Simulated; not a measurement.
# K2RbCoF6 (Fm-3m): how G0W0 depends on its starting point

How much of the starting functional survives in the G0W0 gap of K2RbCoF6 (Fm-3m)?

Calculated with an electronic-structure code; G0W0 on several functionals, plane waves, PAW.

In doubt: one-shot GW on d or f shells is unsure, so the values of those runs are not to be relied on.

## Step 1: The starting structure

The structure is cubic, space group Fm-3m (No. 225). Conventional cell: a = 8.955 Å, b = 8.955 Å, c = 8.955 Å, α = 90.00°, β = 90.00°, γ = 90.00°. Nearest to K lie 12 F at 3.19 Å. Nearest to Rb lie 6 F at 2.61 Å. Nearest to Co lie 6 F at 1.87 Å. Nearest to F lie 1 Co at 1.87 Å and 1 Rb at 2.61 Å and 4 K at 3.19 Å. Farther neighbours and most contacts between anions are not listed.

The cell and positions are those that the Materials Project relaxed with its own functionals (PBE, PBE+U or r2SCAN), kept fixed.

## Step 2: G0W0 on PBE

Now the one-shot GW correction: screening in the RPA, then the self-energy of the levels asked for. This step takes PAW set soft_1 files.

This step: G0W0 on PBE, plane waves, PAW; PAW set soft_1.

Input file input.yaml:

```yaml
crystal:
  lattice:
    - [0.0, 4.4773684629, 4.4773684629]
    - [4.4773684629, 0.0, 4.4773684629]
    - [4.4773684629, 4.4773684629, 0.0]
  atoms:
    - { symbol: K, position: [0.75, 0.75, 0.75] }
    - { symbol: K, position: [0.25, 0.25, 0.25] }
    - { symbol: Rb, position: [0.5, 0.5, 0.5] }
    - { symbol: Co, position: [0.0, 0.0, 0.0] }
    - { symbol: F, position: [0.791258, 0.208742, 0.208742] }
    - { symbol: F, position: [0.208742, 0.208742, 0.791258] }
    - { symbol: F, position: [0.208742, 0.791258, 0.791258] }
    - { symbol: F, position: [0.208742, 0.791258, 0.208742] }
    - { symbol: F, position: [0.791258, 0.208742, 0.791258] }
    - { symbol: F, position: [0.791258, 0.791258, 0.208742] }
kpoints:
  mp_grid: { grid: [4, 4, 4] }
hamiltonian:
  xc: pbe
  pseudopotentials: { kind: paw, paw: { folder: soft_1 } }
scf:
  occupations: { method: fixed }
gw:
  n_empty_bands: 984
  ecut_chi: 180.0
  qp_bands: [v3, c3]
  qp_kpoints: band_edges
  screening: { model: contour_deformation }
```

The run is started by

```bash
dft run input.yaml --threads 2 --pin off --max-ram 92160MiB --backend cuda --events-out ev --progress --plain --runs-dir out --devices 1 --max-vram 13GiB
```

Numbers of over 12 decimals in the logs are rounded to 6 here.

Output:

```text
GPUs: using 1 of 1 available (devices: 1).
Engine: dft, x86_64-unknown-linux-gnu
Pseudopotentials: kind: paw
Pseudopotential: K, paw, valence charge 9, recommended cutoff 420 eV (normal), soft_1/K.paw
Pseudopotential: Rb, paw, valence charge 9, recommended cutoff 420 eV (normal), soft_1/Rb.paw
Pseudopotential: Co, paw, valence charge 17, recommended cutoff 420 eV (normal), soft_1/Co.paw
Pseudopotential: F, paw, valence charge 7, recommended cutoff 420 eV (normal), soft_1/F.paw
Functional definition: PBE
  parameter kappa = 0.804
  parameter beta = 0.066725
  exchange = pbe_x(kappa = kappa, mu = beta*pi^2/3)
  correlation = pbe_c(beta = beta)
device memory: the entry about to start is reckoned to put 2.6 GiB on a device that reports 42.5 GiB free (of which the cap on the GPU budget leaves the run 13.0 GiB)
GPU FFT provider: cuFFT
GPU libraries: cuBLAS 13.8.2, cuFFT 12.4.0, cuSOLVER 12.3.4
Crystal: 10 atoms, lattice volume = 179.514 Å³
Basis set: ecut = 420 eV, 3479 PW (Γ)
Bands: 53, of which v1, the nominal top of the filled ones, is band 43 counted from 1 (42 counted from 0)
Symmetry: 48 space group operations
Space group: Fm-3m (ITA 225), of the structure as read, at distance tolerance 5.6e-5 Å
k-points: 8 of 64
Non-local potential: K, projectors of the file, l = 0: 3, l = 1: 2, l = 2: 2
Non-local potential: Rb, projectors of the file, l = 0: 3, l = 1: 2, l = 2: 2
Non-local potential: Co, projectors of the file, l = 0: 3, l = 1: 2, l = 2: 3, l = 3: 1
Non-local potential: F, projectors of the file, l = 0: 2, l = 1: 2, l = 2: 1
PAW form: soft (Blöchl's): semilocal exchange-correlation on the pseudo side does not see the compensation charge
PAW one-centre angular grid: K, 110 points (default); XC on 64 Gauss nodes
PAW one-centre angular grid: Rb, 110 points (default); XC on 64 Gauss nodes
PAW one-centre angular grid: Co, 590 points (default); XC on 64 Gauss nodes
PAW one-centre angular grid: F, 110 points (default); XC on 64 Gauss nodes
Initial density: superposition of atomic densities (chi_scale 0.1, normalization cell, long waves kept (reshape's long-wave potential 0.03 eV rms))
Initial wavefunctions: pseudopotential atomic-orbital guess
GPU buffer pool allocated for 91125 grid points (all kernels)
GPU transforms: local potential and band sums: pruned to the plane-wave sphere, on 45×45×45
Functional: x = pbe(κ = 0.804, μ = 0.219515), c = pbe(β = 0.066725)
SCF iter   1: F=—  HF=-16349.549828 eV  |F-HF|=—  |Δ(HF+E_count)|=         —  Δρ=3.15e-1  dr2=1.40e2  ethr=3.10e-3  ⟨swp⟩=4.2  Hψ=1392  notcnv=0  defer=60
preconditioner: auto → Resta (q_TF=auto, 2.413 Å⁻¹)  ε∞=4.2  [insulator: Δε(μ)=0.021 eV  Ē_g=13.103 eV  n_scr=50 (ndim 8)  ℏωp=23.5 eV  f_vac=0.031  ε∞_Penn≈4.2]
SCF iter   2: F=—  HF=-16371.115462 eV  |F-HF|=—  |Δ(HF+E_count)|=    2.16e1  Δρ=5.67e-1  dr2=5.69e2  ethr=3.10e-3  ⟨swp⟩=5.4  Hψ=1501  notcnv=0  defer=39  recentre
SCF iter   3: F=—  HF=-16329.258526 eV  |F-HF|=—  |Δ(HF+E_count)|=    4.19e1  Δρ=8.94e-2  dr2=1.31e1  ethr=3.10e-3  ⟨swp⟩=3.0  Hψ=1232  notcnv=0  defer=58
SCF iter   4: F=—  HF=-16327.196697 eV  |F-HF|=—  |Δ(HF+E_count)|=    2.06e0  Δρ=3.28e-2  dr2=1.59e0  ethr=3.10e-3  ⟨swp⟩=2.0  Hψ=742  notcnv=0  defer=63
SCF iter   5: F=—  HF=-16326.830143 eV  |F-HF|=—  |Δ(HF+E_count)|=   3.67e-1  Δρ=1.53e-2  dr2=3.22e-1  ethr=1.85e-3  ⟨swp⟩=2.0  Hψ=816  notcnv=0  defer=64
SCF iter   6: F=—  HF=-16326.825969 eV  |F-HF|=—  |Δ(HF+E_count)|=   4.17e-3  Δρ=5.41e-3  dr2=6.07e-2  ethr=3.74e-4  ⟨swp⟩=2.0  Hψ=528  notcnv=0  defer=64
SCF iter   7: F=—  HF=-16326.826992 eV  |F-HF|=—  |Δ(HF+E_count)|=   1.02e-3  Δρ=3.23e-3  dr2=1.99e-2  ethr=7.06e-5  ⟨swp⟩=2.0  Hψ=406  notcnv=0  defer=64
SCF iter   8: F=—  HF=-16326.824116 eV  |F-HF|=—  |Δ(HF+E_count)|=   2.88e-3  Δρ=1.04e-3  dr2=3.27e-3  ethr=2.32e-5  ⟨swp⟩=2.0  Hψ=430  notcnv=0  defer=64
SCF iter   9: F=—  HF=-16326.823209 eV  |F-HF|=—  |Δ(HF+E_count)|=   9.07e-4  Δρ=3.22e-4  dr2=4.23e-4  ethr=3.80e-6  ⟨swp⟩=2.0  Hψ=574  notcnv=0  defer=64
SCF iter  10: F=—  HF=-16326.823109 eV  |F-HF|=—  |Δ(HF+E_count)|=   1.00e-4  Δρ=1.09e-4  dr2=2.48e-5  ethr=4.92e-7  ⟨swp⟩=2.0  Hψ=537  notcnv=0  defer=64
SCF iter  11: F=—  HF=-16326.823113 eV  |F-HF|=—  |Δ(HF+E_count)|=   3.89e-6  Δρ=3.94e-5  dr2=2.16e-6  ethr=2.89e-8  ⟨swp⟩=2.1  Hψ=579  notcnv=0  defer=53
SCF iter  12: F=—  HF=-16326.823113 eV  |F-HF|=—  |Δ(HF+E_count)|=   3.41e-7  Δρ=3.21e-5  dr2=1.36e-6  ethr=2.51e-9  ⟨swp⟩=2.0  Hψ=734  notcnv=0  defer=60
SCF iter  13: F=—  HF=-16326.823113 eV  |F-HF|=—  |Δ(HF+E_count)|=   1.32e-7  Δρ=8.66e-6  dr2=1.15e-7  ethr=1.58e-9  ⟨swp⟩=2.0  Hψ=414  notcnv=0  defer=60
SCF iter  14: F=-16326.823113 eV  HF=-16326.823113 eV  |F-HF|=3.94e-9  |Δ(HF+E_count)|=   5.72e-9  Δρ=1.83e-6  dr2=5.31e-9  ethr=1.16e-10  ⟨swp⟩=10.1  Hψ=1680  notcnv=0
SCF 1 converged in 14 iterations: F = -16326.823113 eV  dr2 = 5.31e-9
  greatest PAW one-centre occupation: 1.000 electrons in one spin orbital (limit 2), on the Co atom at site 3 (counted from 0), in its partial waves of l = 0
device memory: the entry about to start is reckoned to put 3.2 GiB on a device that reports 42.5 GiB free (of which the cap on the GPU budget leaves the run 13.0 GiB)
NSCF: frozen V_eff on 8 k-points
the band table was solved once the SCF had ended and its energy, with any forces and stress, was formed, with the checks that follow a solve (1646 applications of the Hamiltonian). They found nothing against the state; the energy, forces and stress were not computed again (output.eigenvalues in the input reference)
device memory: the entry about to start is reckoned to put 5.0 GiB on a device that reports 42.6 GiB free (of which the cap on the GPU budget leaves the run 13.0 GiB)
NSCF: frozen V_eff on 8 k-points
G₀W₀ screening: q 1/8
[... further progress lines ...]
device memory: the entry about to start is reckoned to put 1.1 GiB on a device that reports 51.3 GiB free (of which the cap on the GPU budget leaves the run 13.0 GiB)
NSCF: frozen V_eff on 1 k-points
SCF converged after 14 iterations
Free energy (F): -16326.823113 eV
Harris-Foulkes:  -16326.823113 eV  (|F-HF|=3.94e-9)
Internal energy: -16326.823113 eV  (E = F + TS)
E sigma→0 (E₀):  -16326.823113 eV
Fermi energy:    3.876869 eV
--- Per-component energies (eV) ---
  E_band       = -986.744309
  E_kinetic    = 2163.976573
  E_local      = -11190.976395  (includes V_loc(G=0)·N_el)
  E_nonlocal   = 1167.943444
  E_hartree    = 4562.586829
  E_xc         = -950.080038
  E_vxc        = -1172.156688  (∫ρ·V_xc dr)
  E_paw        = -6982.543927  (= ΣΔE_a)
  E_vpaw       = -1080.704406  (= ΣTr[D̂ρ^β])
  E_aug_tail   = 0.004105  (compensation charges beyond the density's cutoff)
  E_ewald      = -5097.733704
  E_smearing   = -0.000000  (= −TS)
  E_closure    = -0.000000  (closes the sum)
  Σ components = -16326.823113   (vs F -16326.823113, Δ=0.00e0)
--- Band table (eV; the first three rows and the last of 8) ---
  k-point 0: bands = [... 39 lower, 1.3329, 3.7904, 3.7904, 3.7904, 5.5012, 5.5012, 7.4956, 10.4742, ... 6 higher]
  k-point 1: bands = [... 39 lower, 1.3020, 3.8071, 3.8173, 3.8173, 5.5787, 5.5787, 8.0725, 10.7051, ... 6 higher]
  k-point 2: bands = [... 39 lower, 1.2675, 3.8236, 3.8431, 3.8431, 5.6542, 5.6542, 9.2913, 9.5112, ... 6 higher]
  k-point 7: bands = [... 39 lower, 1.2486, 3.8258, 3.8258, 3.8769, 5.4594, 5.6063, 9.8817, 9.8817, ... 6 higher]
--- G₀W₀: contour deformation, 7 samples at zero and on the imaginary axis and 3 off it, 64 q-points, 984 empty bands' worth ---
  eigenvalues of the whole cell's RPA ε∞ on this k-mesh (on a slab, of 1 + 4πα/V) = 2.1588, 2.1588, 2.1588; static W/v taken at q = 0 is 0.463217
  gw.qp_kpoints: band_edges: 8 of 8 stored k-points solved, in 1 pass; an edge of the gap read off the rows below is read off those points alone
    ik  band        ε_KS         Σx   Σc(E_QP)       V_xc       Z   E_QP_lin       E_QP  E_QP is
     0    41      3.7904   -41.8832     8.0892   -32.7007  0.6924     2.6389     2.6972  root
     0    42      3.7904   -41.8832     8.0892   -32.7007  0.6924     2.6389     2.6972  root
     0    43      3.7904   -41.8832     8.0892   -32.7007  0.6924     2.6389     2.6972  root
     0    44      5.5012   -23.7903    -6.2754   -32.3806  0.7215     7.9061     7.8161  root
     0    45      5.5012   -23.7903    -6.2754   -32.3806  0.7215     7.9061     7.8161  root
     0    46      7.4956    -4.6822    -3.1007    -8.6770  0.8757     8.3961     8.3897  root
     1    41      3.8071   -41.9459     8.0889   -32.7628  0.6929     2.6560     2.7129  root
     1    42      3.8173   -42.0028     8.0933   -32.8129  0.6931     2.6645     2.7208  root
     1    43      3.8173   -42.0028     8.0933   -32.8129  0.6931     2.6645     2.7208  root
     1    44      5.5787   -24.0143    -6.2367   -32.5588  0.7203     7.9778     7.8864  root
     1    45      5.5787   -24.0143    -6.2367   -32.5588  0.7203     7.9778     7.8864  root
     1    46      8.0725    -5.2527    -3.0705    -9.2664  0.8706     9.0233     9.0157  root
     2    41      3.8236   -42.0088     8.0890   -32.8243  0.6933     2.6725     2.7282  root
     2    42      3.8431   -42.1152     8.0975   -32.9182  0.6937     2.6891     2.7436  root
     2    43      3.8431   -42.1152     8.0975   -32.9182  0.6937     2.6891     2.7436  root
     2    44      5.6542   -24.2248    -6.2063   -32.7332  0.7190     8.0491     7.9563  root
     2    45      5.6542   -24.2248    -6.2063   -32.7332  0.7190     8.0491     7.9563  root
     2    46      9.2913    -6.0776    -3.0592   -10.1970  0.8594    10.3635    10.3516  root
     3    41      3.7766   -41.8158     8.0882   -32.6389  0.6920     2.6287     2.6878  root
     3    42      3.8393   -42.0924     8.0940   -32.8992  0.6937     2.6854     2.7400  root
     3    43      3.8393   -42.0924     8.0940   -32.8992  0.6937     2.6854     2.7400  root
     3    44      5.5057   -23.8341    -6.2812   -32.4321  0.7212     7.9128     7.8225  root
     3    45      5.5821   -23.8911    -6.2138   -32.4010  0.7211     7.9685     7.8783  root
     3    46      8.2575    -5.4736    -3.0845    -9.5270  0.8680     9.2347     9.2264  root
[...]
6    45      5.5098   -23.8713    -6.2866   -32.4763  0.7209     7.9189     7.8282  root
     6    46      9.5670    -5.9803    -3.0317   -10.1704  0.8608    10.7368    10.7253  root
     7    41      3.8258   -42.0254     8.0924   -32.8375  0.6933     2.6751     2.7305  root
     7    42      3.8258   -42.0254     8.0924   -32.8375  0.6933     2.6751     2.7305  root
     7    43      3.8769   -42.2403     8.0958   -33.0419  0.6946     2.7221     2.7742  root
     7    44      5.4594   -23.5086    -6.2660   -32.0728  0.7234     7.8448     7.7576  root
     7    45      5.6063   -24.1071    -6.2333   -32.6481  0.7196     8.0060     7.9139  root
     7    46      9.8817    -6.2024    -3.0434   -10.4484  0.8581    11.0972    11.0844  root
```

Wall time 49 s (1 × NVIDIA H100 80GB HBM3 (shared by 6 runs) with 2 threads of AMD EPYC 7R13 (Zen 3), shared host); peak memory 3.4 GiB; 76 s of CPU time.

Reading the cycles: dr2 is the Hartree energy of the density residual (eV), the measure of convergence; HF is the Harris–Foulkes estimate of the energy, which meets the free energy F at convergence.

Numbers from this step:

```
bands summed                                 : 1027
RPA ε∞ on this mesh (eigenvalues)            : 2.159, 2.159, 2.159
plane waves in the screening matrix          : 941
q-points in the mesh                         : 64
G0W0 gap on the mesh                         : 4.960 eV
k of the valence top                         : 0, -0.5, -0.5
k of the conduction bottom                   : 0, -0.5, -0.5
starting gap on the mesh                     : 1.566 eV
Z at the valence top                         : 0.6946
Z at the conduction bottom                   : 0.7242
least direct G0W0 gap on the computed points : 4.960 eV
```

The gap on the mesh goes from 1.57 eV to 4.96 eV, a correction of +3.39 eV. Between the two edge states, bare exchange in place of the xc potential would open the gap by 17.75 eV, and correlation takes back 14.36 eV.

(Part 1 of 2 ends here.)

[Paths, hosts, dates, memory and timing lines, banners, echoed tables and standing remarks are left out of the program output.]

[Logs are printed without paths, hosts, clocks, repeated set-up lines and the standing remarks that a program may print on its own settings, such as how far it seeks lower states.]

[Runs of the session that timed out or met a known fault of the program may be left out.]

[Cells called generated may have been cut or substituted from an entry of the Crystallography Open Database or the Materials Project.]

[Hosts, paths, dates, database ids (printed as entryN), source tags and the programs' standing remarks are cut or masked in the printed files.]
